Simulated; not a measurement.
## V_P in SrCd2P2 (P-3m1), charge +3

How does the lattice of SrCd2P2 (P-3m1) respond to V_P at charge +3, and which states lie at the filling edge? The model is a cell of 40 host atoms with 1 P taken out.

Program: an electronic-structure code. Level of theory: plane-wave PAW DFT, PBEsol; relaxation and single points of a defect supercell at fixed charge in a uniform background. Results are calculated unless marked as measured.

**1. The structure**

The cell holds 39 atoms: 8 Sr, 16 Cd and 15 P. Cell: a = 8.618 Å, b = 8.618 Å, c = 14.368 Å, α = 90.0°, β = 90.0°, γ = 120.0°. It derives from SrCd2P2 (space group P-3m1). Nearest the centre at fractional (0.333, 0.667, 0.374): Cd31 at 2.62 Å, Cd2 at 2.62 Å, Cd12 at 2.62 Å, Cd13 at 2.75 Å, Sr35 at 3.08 Å, Sr15 at 3.08 Å, Sr25 at 3.08 Å, P33 at 4.31 Å. The cell carries charge +3.

Screening for the image-charge correction: ε∞ = (12.06, 12.06, 10.95), ε0 = (18.72, 18.72, 23.60), computed on the host (DFPT, PBEsol).

The cell's shortest repeat is 8.6 Å.

**2. Relaxing the atoms, PBEsol**

The atoms start from small random displacements, which break the site symmetry. Forces are taken at the zone centre alone. The cell holds 3 electrons fewer than the neutral one, with a uniform background that keeps it neutral on the whole.

A first try with fixed occupations did not converge (100 cycles in all, 30 s). This run has a Fermi–Dirac width of 0.01 eV.

Contents of qp3.relax_smeared/input.yaml:

```yaml
crystal:
  lattice:
    - [8.61848826, 0.0, 0.0]
    - [-4.30924413, 7.46382977, 0.0]
    - [0.0, 0.0, 14.36849301]
  atoms:
    - { symbol: Sr, position: [0.0, 0.0, 0.0] }
    - { symbol: Cd, position: [0.16666667, 0.33333333, 0.31757523] }
    - { symbol: Cd, position: [0.33333333, 0.16666667, 0.18242477] }
    - { symbol: P, position: [0.33333333, 0.16666667, 0.37372976] }
    - { symbol: P, position: [0.16666667, 0.33333333, 0.12627024] }
    - { symbol: Sr, position: [0.0, 0.0, 0.5] }
    - { symbol: Cd, position: [0.16666667, 0.33333333, 0.81757523] }
    - { symbol: Cd, position: [0.33333333, 0.16666667, 0.68242477] }
    - { symbol: P, position: [0.33333333, 0.16666667, 0.87372976] }
    - { symbol: P, position: [0.16666667, 0.33333333, 0.62627024] }
    - { symbol: Sr, position: [0.0, 0.5, 0.0] }
    - { symbol: Cd, position: [0.16666667, 0.83333333, 0.31757523] }
    - { symbol: Cd, position: [0.33333333, 0.66666667, 0.18242477] }
    - { symbol: P, position: [0.16666667, 0.83333333, 0.12627024] }
    - { symbol: Sr, position: [0.0, 0.5, 0.5] }
    - { symbol: Cd, position: [0.16666667, 0.83333333, 0.81757523] }
    - { symbol: Cd, position: [0.33333333, 0.66666667, 0.68242477] }
    - { symbol: P, position: [0.33333333, 0.66666667, 0.87372976] }
    - { symbol: P, position: [0.16666667, 0.83333333, 0.62627024] }
    - { symbol: Sr, position: [0.5, 0.0, 0.0] }
    - { symbol: Cd, position: [0.66666667, 0.33333333, 0.31757523] }
    - { symbol: Cd, position: [0.83333333, 0.16666667, 0.18242477] }
    - { symbol: P, position: [0.83333333, 0.16666667, 0.37372976] }
    - { symbol: P, position: [0.66666667, 0.33333333, 0.12627024] }
    - { symbol: Sr, position: [0.5, 0.0, 0.5] }
    - { symbol: Cd, position: [0.66666667, 0.33333333, 0.81757523] }
    - { symbol: Cd, position: [0.83333333, 0.16666667, 0.68242477] }
    - { symbol: P, position: [0.83333333, 0.16666667, 0.87372976] }
    - { symbol: P, position: [0.66666667, 0.33333333, 0.62627024] }
    - { symbol: Sr, position: [0.5, 0.5, 0.0] }
    - { symbol: Cd, position: [0.66666667, 0.83333333, 0.31757523] }
    - { symbol: Cd, position: [0.83333333, 0.66666667, 0.18242477] }
    - { symbol: P, position: [0.83333333, 0.66666667, 0.37372976] }
    - { symbol: P, position: [0.66666667, 0.83333333, 0.12627024] }
    - { symbol: Sr, position: [0.5, 0.5, 0.5] }
    - { symbol: Cd, position: [0.66666667, 0.83333333, 0.81757523] }
    - { symbol: Cd, position: [0.83333333, 0.66666667, 0.68242477] }
    - { symbol: P, position: [0.83333333, 0.66666667, 0.87372976] }
    - { symbol: P, position: [0.66666667, 0.83333333, 0.62627024] }
  host:
    repeats: [2, 2, 2]
    atoms:
      - { symbol: Sr, position: [0.0, 0.0, 0.0] }
      - { symbol: Cd, position: [0.33333333, 0.66666667, 0.63515045] }
      - { symbol: Cd, position: [0.66666667, 0.33333333, 0.36484955] }
      - { symbol: P, position: [0.66666667, 0.33333333, 0.74745951] }
      - { symbol: P, position: [0.33333333, 0.66666667, 0.25254049] }
total_charge: 3
basis:
  ecutwfc: 420
  xc_grid: 2
hamiltonian:
  xc: pbesol
kpoints:
  mp_grid: { grid: [1, 1, 1] }
scf:
  occupations: { method: fermi_dirac, width: 0.01 }
  max_iter: 100
output:
  forces: true
  charged_corrections:
    epsilon: [12.06, 12.06, 10.95]
    static_epsilon: [18.72, 18.72, 23.6]
    defect_position: [0.333333, 0.666667, 0.372837]
relax:
  f_tol: 0.02
  max_steps: 80
  random_displacement: { seed: 5780 }
checkpoint:
  write: "../qp3.relax_smeared.run"
  compress: false
  write_wavefunctions: true
  write_every: 100000
```

On the command line:

```sh
$ dft run input.yaml --threads 4 --pin off --max-ram 6594MiB --backend cpu --events-out ev --progress --plain --runs-dir out
```

Numbers of over 12 decimals in the logs are rounded to 6 here.

The program printed:

```text
[... repeated set-up lines and file paths are left out, and long positions are rounded to six places ...]
Engine: dft, aarch64-unknown-linux-gnu
Pseudopotentials: kind: paw
Pseudopotential: Sr, paw, valence charge 10, recommended cutoff 420 eV (normal), Sr.paw
Pseudopotential: Cd, paw, valence charge 20, recommended cutoff 420 eV (normal), Cd.paw
Pseudopotential: P, paw, valence charge 5, recommended cutoff 420 eV (normal), P.paw
Functional definition: PBEsol
  exchange = pbesol_x
  correlation = pbesol_c
Crystal: 39 atoms, lattice volume = 924.281 Å³
Basis set: ecut = 420 eV, 18007 PW (Γ), exchange–correlation on 120×120×200 points (8 copies of the dense FFT grid, shifted against one another)
Bands: 284, of which v1, the nominal top of the filled ones, is band 236 counted from 1 (235 counted from 0)
Symmetry: 1 space group operations
k-points: 1
Non-local potential: Sr, projectors of the file, l = 0: 3, l = 1: 2, l = 2: 2
Non-local potential: Cd, projectors of the file, l = 0: 3, l = 1: 2, l = 2: 2, l = 3: 1
Non-local potential: P, projectors of the file, l = 0: 2, l = 1: 2, l = 2: 2
PAW form: soft (Blöchl's): semilocal exchange-correlation on the pseudo side does not see the compensation charge
PAW frozen core: Sr, regenerated for the run's functional, and the local potential with it (the file was generated under x = pbe(κ = 0.804, μ = 0.219515), c = pbe(β = 0.066725))
PAW frozen core: Cd, regenerated for the run's functional, and the local potential with it (the file was generated under x = pbe(κ = 0.804, μ = 0.219515), c = pbe(β = 0.066725))
PAW frozen core: P, regenerated for the run's functional, and the local potential with it (the file was generated under x = pbe(κ = 0.804, μ = 0.219515), c = pbe(β = 0.066725))
PAW one-centre angular grid: Sr, 110 points (default); XC on 64 Gauss nodes
PAW one-centre angular grid: Cd, 590 points (default); XC on 64 Gauss nodes
PAW one-centre angular grid: P, 110 points (default); XC on 64 Gauss nodes
Initial density: superposition of atomic densities (neutral atoms scaled as one to the charged cell's electrons: chi_scale 0, normalization atom), corrected by the library's trained network
Initial wavefunctions: pseudopotential atomic-orbital guess
Functional: x = pbesol(κ = 0.804, μ = 0.123457), c = pbesol(β = 0.046)
SCF iter   1: F=—  HF=-170028.457623 eV  |F-HF|=—  |Δ(HF+E_count)|=         —  Δρ=2.64e-2  dr2=9.85e0  ethr=1.77e-3  ⟨swp⟩=9.0  Hψ=1363  notcnv=0  defer=26
preconditioner: auto → LDOS  [insulator: Δε(μ)=0.031 eV  Ē_g=11.700 eV  σ=0.010 eV  W_gap=0.64  n_scr=244 (ndim 8)  ℏωp=22.1 eV  f_vac=0.020  D(μ)=58.76/eV (n_scr^D=602)  ε∞_Penn≈4.6  β→1.0]
SCF iter   2: F=—  HF=-170027.081708 eV  |F-HF|=—  |Δ(HF+E_count)|=    1.38e0  Δρ=2.38e-2  dr2=4.74e0  ethr=1.77e-3  ⟨swp⟩=3.0  Hψ=573  notcnv=0  defer=38
SCF iter   3: F=—  HF=-170025.937863 eV  |F-HF|=—  |Δ(HF+E_count)|=    1.14e0  Δρ=7.84e-3  dr2=1.12e0  ethr=1.01e-3  ⟨swp⟩=2.0  Hψ=479  notcnv=0  defer=38
SCF iter   4: F=—  HF=-170025.797425 eV  |F-HF|=—  |Δ(HF+E_count)|=   1.40e-1  Δρ=6.46e-3  dr2=5.43e-1  ethr=2.38e-4  ⟨swp⟩=3.0  Hψ=409  notcnv=0  defer=38
SCF iter   5: F=—  HF=-170025.707146 eV  |F-HF|=—  |Δ(HF+E_count)|=   9.03e-2  Δρ=3.90e-3  dr2=2.14e-1  ethr=1.15e-4  ⟨swp⟩=2.0  Hψ=381  notcnv=0  defer=38
SCF iter   6: F=—  HF=-170025.679198 eV  |F-HF|=—  |Δ(HF+E_count)|=   2.79e-2  Δρ=2.30e-3  dr2=8.72e-2  ethr=4.53e-5  ⟨swp⟩=3.0  Hψ=308  notcnv=0  defer=38
SCF iter   7: F=—  HF=-170025.671812 eV  |F-HF|=—  |Δ(HF+E_count)|=   7.39e-3  Δρ=1.39e-3  dr2=4.47e-2  ethr=1.85e-5  ⟨swp⟩=2.0  Hψ=336  notcnv=0  defer=38
SCF iter   8: F=—  HF=-170025.668857 eV  |F-HF|=—  |Δ(HF+E_count)|=   2.96e-3  Δρ=9.15e-4  dr2=2.95e-2  ethr=9.48e-6  ⟨swp⟩=3.0  Hψ=308  notcnv=0  defer=38
SCF iter   9: F=—  HF=-170025.667828 eV  |F-HF|=—  |Δ(HF+E_count)|=   1.03e-3  Δρ=7.60e-4  dr2=2.06e-2  ethr=6.25e-6  ⟨swp⟩=1.0  Hψ=246  notcnv=0  defer=38
SCF iter  10: F=—  HF=-170025.666950 eV  |F-HF|=—  |Δ(HF+E_count)|=   8.78e-4  Δρ=6.36e-4  dr2=1.80e-2  ethr=4.37e-6  ⟨swp⟩=1.0  Hψ=246  notcnv=0  defer=38
SCF iter  11: F=—  HF=-170025.666181 eV  |F-HF|=—  |Δ(HF+E_count)|=   7.69e-4  Δρ=3.75e-4  dr2=1.07e-2  ethr=3.81e-6  ⟨swp⟩=1.0  Hψ=246  notcnv=0  defer=38
SCF iter  12: F=—  HF=-170025.665735 eV  |F-HF|=—  |Δ(HF+E_count)|=   4.46e-4  Δρ=3.25e-4  dr2=5.88e-3  ethr=2.28e-6  ⟨swp⟩=2.0  Hψ=247  notcnv=0  defer=38
SCF iter  13: F=—  HF=-170025.663984 eV  |F-HF|=—  |Δ(HF+E_count)|=   1.75e-3  Δρ=2.31e-4  dr2=2.35e-3  ethr=1.25e-6  ⟨swp⟩=2.0  Hψ=262  notcnv=0  defer=38
SCF iter  14: F=—  HF=-170025.663860 eV  |F-HF|=—  |Δ(HF+E_count)|=   1.25e-4  Δρ=1.84e-4  dr2=1.21e-3  ethr=4.98e-7  ⟨swp⟩=2.0  Hψ=322  notcnv=0  defer=38
SCF iter  15: F=—  HF=-170025.663796 eV  |F-HF|=—  |Δ(HF+E_count)|=   6.32e-5  Δρ=1.69e-4  dr2=7.26e-4  ethr=2.56e-7  ⟨swp⟩=2.0  Hψ=272  notcnv=0  defer=38
SCF iter  16: F=—  HF=-170025.663729 eV  |F-HF|=—  |Δ(HF+E_count)|=   6.76e-5  Δρ=1.40e-4  dr2=4.21e-4  ethr=1.54e-7  ⟨swp⟩=2.0  Hψ=247  notcnv=0  defer=38
SCF iter  17: F=—  HF=-170025.663683 eV  |F-HF|=—  |Δ(HF+E_count)|=   4.59e-5  Δρ=6.67e-5  dr2=1.29e-4  ethr=8.92e-8  ⟨swp⟩=1.0  Hψ=284  notcnv=0  defer=38
SCF iter  18: F=—  HF=-170025.663679 eV  |F-HF|=—  |Δ(HF+E_count)|=   3.96e-6  Δρ=5.08e-5  dr2=7.63e-5  ethr=2.74e-8  ⟨swp⟩=2.0  Hψ=279  notcnv=0  defer=38
SCF iter  19: F=—  HF=-170025.663676 eV  |F-HF|=—  |Δ(HF+E_count)|=   2.59e-6  Δρ=4.45e-5  dr2=5.73e-5  ethr=1.62e-8  ⟨swp⟩=1.0  Hψ=246  notcnv=0  defer=38
SCF iter  20: F=—  HF=-170025.663673 eV  |F-HF|=—  |Δ(HF+E_count)|=   3.69e-6  Δρ=3.42e-5  dr2=4.23e-5  ethr=1.21e-8  ⟨swp⟩=1.0  Hψ=246  notcnv=0  defer=38
SCF iter  21: F=—  HF=-170025.663670 eV  |F-HF|=—  |Δ(HF+E_count)|=   2.27e-6  Δρ=2.69e-5  dr2=2.95e-5  ethr=8.97e-9  ⟨swp⟩=1.0  Hψ=246  notcnv=0  defer=38
SCF iter  22: F=—  HF=-170025.663669 eV  |F-HF|=—  |Δ(HF+E_count)|=   1.29e-6  Δρ=2.26e-5  dr2=2.02e-5  ethr=6.26e-9  ⟨swp⟩=2.0  Hψ=259  notcnv=0  defer=38
SCF iter  23: F=—  HF=-170025.663668 eV  |F-HF|=—  |Δ(HF+E_count)|=   1.35e-6  Δρ=1.99e-5  dr2=1.18e-5  ethr=4.27e-9  ⟨swp⟩=2.0  Hψ=309  notcnv=0  defer=38
SCF iter  24: F=-170025.663662 eV  HF=-170025.663666 eV  |F-HF|=4.45e-6  |Δ(HF+E_count)|=   1.41e-6  Δρ=1.51e-5  dr2=5.33e-6  ethr=2.12e-9  ⟨swp⟩=4.0  Hψ=766  notcnv=0
SCF 1 converged in 24 iterations: F = -170025.663662 eV  dr2 = 5.33e-6
  greatest PAW one-centre occupation: 1.000 electrons in one spin orbital (limit 2), on the Cd atom at site 11 (counted from 0), in its partial waves of l = 0
[...]
SCF iter  18: F=—  HF=-170026.762008 eV  |F-HF|=—  |Δ(HF+E_count)|=   3.41e-8  Δρ=2.62e-6  dr2=3.84e-7  ethr=1.29e-10  ⟨swp⟩=2.0  Hψ=273  notcnv=0  defer=38
SCF iter  19: F=—  HF=-170026.762008 eV  |F-HF|=—  |Δ(HF+E_count)|=   2.09e-8  Δρ=2.67e-6  dr2=2.21e-7  ethr=8.13e-11  ⟨swp⟩=2.0  Hψ=247  notcnv=0  defer=38
SCF iter  20: F=—  HF=-170026.762008 eV  |F-HF|=—  |Δ(HF+E_count)|=   9.75e-9  Δρ=1.98e-6  dr2=1.54e-7  ethr=4.67e-11  ⟨swp⟩=1.0  Hψ=246  notcnv=0  defer=38
SCF iter  21: F=-170026.762008 eV  HF=-170026.762008 eV  |F-HF|=5.71e-8  |Δ(HF+E_count)|=   8.24e-9  Δρ=1.26e-6  dr2=6.66e-8  ethr=2.12e-11  ⟨swp⟩=3.0  Hψ=748  notcnv=0
SCF 5 converged in 21 iterations: F = -170026.762008 eV  dr2 = 6.66e-8
relax step   5: F+E_penalty+E_count = -170026.76200799 eV  Δ(F+E_penalty+E_count) = -1.232e-3 eV  max|allowed force component| = 1.322e-2 eV/Å  Δτ_max = 0.0220 Å  (21 SCF iters, accepted)
NSCF: frozen V_eff on 1 k-points
the band table was solved once a step of the walk had ended and its energy, with any forces and stress, was formed, with the checks that follow a solve (1094 applications of the Hamiltonian). They found nothing against the state; [...]
SCF converged after 21 iterations
Free energy (F): -170026.762008 eV
Harris-Foulkes:  -170026.762008 eV  (|F-HF|=5.71e-8)
Internal energy: -170026.734283 eV  (E = F + TS)
E sigma→0 (E₀):  -170026.748146 eV
Entropy (-TS):   -0.027725 eV (-0.711 meV/atom)
Fermi energy:    9.501374 eV
--- Per-component energies (eV) ---
  E_band       = -8096.831516
  E_kinetic    = 11057.918498
  E_local      = -71986.701517  (includes V_loc(G=0)·N_el)
  E_nonlocal   = 2700.706958
  E_hartree    = 32449.447108
  E_xc         = -5076.281580
  E_vxc        = -5714.381653  (∫ρ·V_xc dr)
  E_paw        = -93671.412437  (= ΣΔE_a)
  E_vpaw       = -9053.261724  (= ΣTr[D̂ρ^β])
  E_aug_tail   = 0.000224  (compensation charges beyond the density's cutoff)
  E_ewald      = -45507.649112
  E_core_change = 7.237576  (= ΣΔE_core)
  E_smearing   = -0.027725  (= −TS)
  E_closure    = 0.000000  (closes the sum)
  E_deformation_potential = 46.755011  (in the stress; not in F)
  Σ components = -170026.762008   (vs F -170026.762008, Δ=0.00e0)
--- Forces (eV/Å), atoms counted from 1 ---
  atom   1  Sr    -0.00048554    -0.00110573    -0.00478383
  atom   2  Cd    -0.00213108     0.00571488    -0.00618935
  atom   3  Cd     0.00150690    -0.00112097    -0.00406691
  atom   4  P      0.00214932    -0.00082278     0.00989011
  atom   5  P      0.00069266    -0.00531082     0.01063272
  atom   6  Sr    -0.00074917     0.00007759     0.00487641
  atom   7  Cd     0.00077294     0.00036366     0.00145365
  atom   8  Cd    -0.00102686    -0.00170669     0.00439827
  atom   9  P     -0.00104438    -0.00052621    -0.00359543
  atom  10  P     -0.00011818     0.00478775    -0.00401046
  atom  11  Sr     0.00305196     0.00251895    -0.00086704
  atom  12  Cd     0.00304474    -0.00279958    -0.00531766
  atom  13  Cd    -0.00054001    -0.00198131    -0.01323388
  atom  14  P     -0.00634642     0.00552613     0.00792748
  atom  15  Sr     0.00059838     0.00131263     0.00106841
  atom  16  Cd    -0.00051018     0.00187169    -0.00103448
  atom  17  Cd     0.00067385    -0.00035047     0.00302985
  atom  18  P     -0.00022510    -0.00088777    -0.00142951
  atom  19  P      0.00314259    -0.00101054    -0.00578239
  atom  20  Sr     0.00034741    -0.00504808    -0.00042880
  atom  21  Cd    -0.00000820     0.00023577    -0.00426680
  atom  22  Cd    -0.00128085    -0.00086951    -0.00419150
  atom  23  P     -0.00037370    -0.00086249     0.00980978
  atom  24  P      0.00069397     0.00130894    -0.00199802
  atom  25  Sr     0.00037940    -0.00138574     0.00054829
  atom  26  Cd     0.00076931     0.00041959     0.00106033
  atom  27  Cd     0.00206106    -0.00164926     0.00420976
  atom  28  P     -0.00062560    -0.00149003    -0.00230768
  atom  29  P     -0.00089760     0.00076583    -0.00015677
  atom  30  Sr    -0.00267274     0.00262678    -0.00129573
  atom  31  Cd    -0.00508614    -0.00213996    -0.00508548
  atom  32  Cd     0.00007722    -0.00165703    -0.00396701
  atom  33  P      0.00114266    -0.00265719     0.01035755
  atom  34  P      0.00652844     0.00524454     0.00698639
  atom  35  Sr    -0.00033580     0.00180975     0.00072550
  atom  36  Cd     0.00135702     0.00147775    -0.00036653
  atom  37  Cd     0.00052884     0.00163082     0.00663569
  atom  38  P     -0.00102468    -0.00084851    -0.00523554
  atom  39  P     -0.00403380    -0.00147214    -0.00435892
  max |Σ_I F_I| component: 3.60e-4 eV/Å
--- Charged-cell corrections in eV (Makov–Payne, q = +3.000 e, ε = [18.720, 18.720, 23.600]) ---
  F (periodic)     = -170026.762008  (uncorrected; the corrections below are reported, never added to it)
  E_corr1          = +0.864827  (monopole, q²α_M/2ε̄L, of the cell on which ε is isotropic)
  F Makov-Payne    = -170025.897181  (F + E_corr1; no measured alignment; for a localised charge, not one spread in a band: unchecked)
  no potential alignment in this run, which stands beside a crystal: run the host's input off dft write-host-input, and read the two finished runs by dft place-levels (neither reads a slab, a wire or a sheet, whose cell leaves a vacuum)
--- Band table (eV) ---
  k-point 0: bands = ["-93.0037", "-93.0034", "-93.0032", "-92.9822", [... 276 left out ...] "14.5255", "14.5550", "14.6711", "14.6718"]
--- Relaxed structure (5 steps of the walk, 5 accepted, 0 SCFs on fresh bases) ---
  F+E_penalty+E_count = -170026.76200799 eV   max|allowed force component| = 1.322e-2 eV/Å
  atoms:
    - { symbol: Sr, position: [-9.601987905813386e-5, 0.000227, 0.004004] }
    - { symbol: Cd, position: [0.168613, 0.337521, 0.313236] }
    - { symbol: Cd, position: [0.331046, 0.165835, 0.186449] }
    - { symbol: P, position: [0.332586, 0.166578, 0.375175] }
    - { symbol: P, position: [0.168771, 0.338025, 0.119314] }
    - { symbol: Sr, position: [-9.584691867490754e-5, 0.000166, 0.496776] }
    - { symbol: Cd, position: [0.166271, 0.333030, 0.810676] }
    - { symbol: Cd, position: [0.329128, 0.164785, 0.688372] }
    - { symbol: P, position: [0.330288, 0.165385, 0.879859] }
    - { symbol: P, position: [0.167101, 0.334646, 0.616289] }
    - { symbol: Sr, position: [0.002084, 0.501254, 0.000317] }
    - { symbol: Cd, position: [0.168612, 0.831602, 0.313211] }
    - { symbol: Cd, position: [0.333295, 0.666930, 0.195819] }
    - { symbol: P, position: [0.168794, 0.831211, 0.119348] }
    - { symbol: Sr, position: [-0.013461, 0.493502, 0.507239] }
    - { symbol: Cd, position: [0.166244, 0.833608, 0.810765] }
    - { symbol: Cd, position: [0.333177, 0.666820, 0.686122] }
    - { symbol: P, position: [0.333203, 0.666827, 0.877356] }
    - { symbol: P, position: [0.167093, 0.832878, 0.616357] }
    - { symbol: Sr, position: [0.498782, -0.002031, 0.000307] }
    - { symbol: Cd, position: [0.666572, 0.333567, 0.309228] }
    - { symbol: Cd, position: [0.834389, 0.165878, 0.186478] }
    - { symbol: P, position: [0.833602, 0.166611, 0.375196] }
    - { symbol: P, position: [0.666490, 0.333471, 0.116297] }
    - { symbol: Sr, position: [0.506499, 0.013468, 0.507249] }
    - { symbol: Cd, position: [0.666494, 0.333504, 0.816818] }
    - { symbol: Cd, position: [0.835166, 0.164778, 0.688348] }
    - { symbol: P, position: [0.834696, 0.165397, 0.879812] }
    - { symbol: P, position: [0.666516, 0.333466, 0.625958] }
    - { symbol: Sr, position: [0.498720, 0.501278, 0.000334] }
    - { symbol: Cd, position: [0.662741, 0.831655, 0.313208] }
    - { symbol: Cd, position: [0.834362, 0.669074, 0.186460] }
    - { symbol: P, position: [0.833584, 0.667584, 0.375176] }
    - { symbol: P, position: [0.662029, 0.831245, 0.119387] }
    - { symbol: Sr, position: [0.506504, 0.493470, 0.507241] }
    - { symbol: Cd, position: [0.666880, 0.833623, 0.810733] }
    - { symbol: Cd, position: [0.835171, 0.670850, 0.688334] }
    - { symbol: P, position: [0.834683, 0.669807, 0.879918] }
    - { symbol: P, position: [0.665350, 0.832882, 0.616292] }
```

Run time: 51 s. Hardware: 4 threads of Arm Neoverse V2, shared host; peak memory 1.1 GiB; 3.2 min of CPU time.

(Part 1 of 2 ends here.)

[Logs are printed without paths, hosts, clocks, repeated set-up lines and the standing remarks that a program may print on its own settings, such as how far it seeks lower states.]

[Hosts, paths, dates, database ids (printed as entryN), source tags and the programs' standing remarks are cut or masked in the printed files.]

[A defect's name tells the site on which it was built; relaxed atoms can leave that site.]

[For some hosts the program warned that the k-mesh of the response run may be too coarse for force constants and the static dielectric constant; such warnings are not shown here.]
